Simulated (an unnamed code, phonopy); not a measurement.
## Be2C: B_T against temperature, fitted and tested on a withheld row

The database entry behind the starting cell differs from later determinations by our own check (0.1 to 0.3 % short, probably kX units), so it need not match the best structure at ambient conditions.

System: Be2C, 2 Be and 1 C in the cell, space group Fm-3m. Cell as run: a = 3.018, b = 3.018, c = 3.018 Å, angles 60.0, 60.0, 60.0°, 3 atoms. From the study “Quasi-harmonic thermodynamics of Be2C (Fm-3m)”.

Method: DFT LDA, scalar-relativistic, plane waves, PAW (unnamed code).

Phonopy-qha, vinet fit of F(V) at each temperature.

The table, with one value held back:

```tsv
temperature (K)	B_T (GPa)
100	209.30
150	209.02
200	208.43
250	207.58
300	206.53
350	205.35
400	204.08
450	202.74
500	201.36
550	199.94
600	198.50
650	197.03
700	195.54
750	194.02
800	?
850	190.95
900	189.39
950	187.81
1000	186.22
1050	184.62
1100	183.00
1150	181.37
```

**Question.** Fit the rows given and predict the B_T at temperature = 800 K.

**Law.** Once most modes are excited, both the growth of the volume and the vibrations' own part of the curvature go almost in proportion to T, so B_T is close to a straight line. Only rows from 300 K up are used. In symbols, B_T = c0 + c1 τ, τ = T/100 K, with B_T in GPa.

**Fit.** Least squares on 17 rows: the means are 7.20588 for τ and 194.615 for the value; the sums about the means are Sxx = 120.529 and Sxy = -359.996. So c1 = Sxy/Sxx = -2.9868 and c0 = 194.615 − c1 × 7.20588 = 216.137.

```tsv
temperature (K)	τ	computed	fit	computed − fit
300	3	206.53	207.177	-0.647
350	3.5	205.35	205.683	-0.333
400	4	204.08	204.190	-0.110
450	4.5	202.74	202.696	0.044
500	5	201.36	201.203	0.157
550	5.5	199.94	199.710	0.230
600	6	198.50	198.216	0.284
650	6.5	197.03	196.723	0.307
700	7	195.54	195.229	0.311
750	7.5	194.02	193.736	0.284
850	8.5	190.95	190.749	0.201
900	9	189.39	189.256	0.134
950	9.5	187.81	187.762	0.048
1000	10	186.22	186.269	-0.049
1050	10.5	184.62	184.776	-0.156
1100	11	183.00	183.282	-0.282
1150	11.5	181.37	181.789	-0.419
```

The modulus falls by 2.99 GPa for each 100 K, 1.4 % of its value at 300 K.

**Prediction.** At temperature = 800 K, τ = 8, so the law predicts 192.243 GPa. The computed value is 192.50 GPa, 0.257 above the prediction (0.1 % of it). The row lies between fitted rows, so this is an interpolation. The miss is about equal to the rms residual of the fit, 0.278.

Measured cost of this study's runs, whether or not they are used above (unnamed code, LDA, Be2C, 3 atoms), all on 4 threads of Arm Neoverse V1, shared host:

| run | k-mesh | cutoff | q-mesh | runs | wall time |
| --- | --- | --- | --- | --- | --- |
| SCF | 8×8×8 | 420 eV | – | 1 | 0.27 s |
| cell relaxation | 8×8×8 | 420 eV | – | 1 | 0.89 s |
| cell relaxation | 12×12×12 | 420 eV | – | 2 | 0.77 to 1.4 s each |
| cell relaxation | 12×12×12 | 550 eV | – | 1 | 0.83 s |
| DFPT phonons and thermal expansion | 12×12×12 | 550 eV | 4×4×4 | 1 | 6.3 min |

[Logs are printed without paths, hosts, clocks, repeated set-up lines and the standing remarks that a program may print on its own settings, such as how far it seeks lower states.]

[Hosts, paths, dates, database ids (printed as entryN), source tags and the programs' standing remarks are cut or masked in the printed files.]

[A step with changed settings may run another functional than the one named; its input shows which.]

[Pressures of single members of a volume series are the stress at the run's cutoff; with an incomplete basis they can lie off −dE/dV of the same runs, and they are not shown converged.]
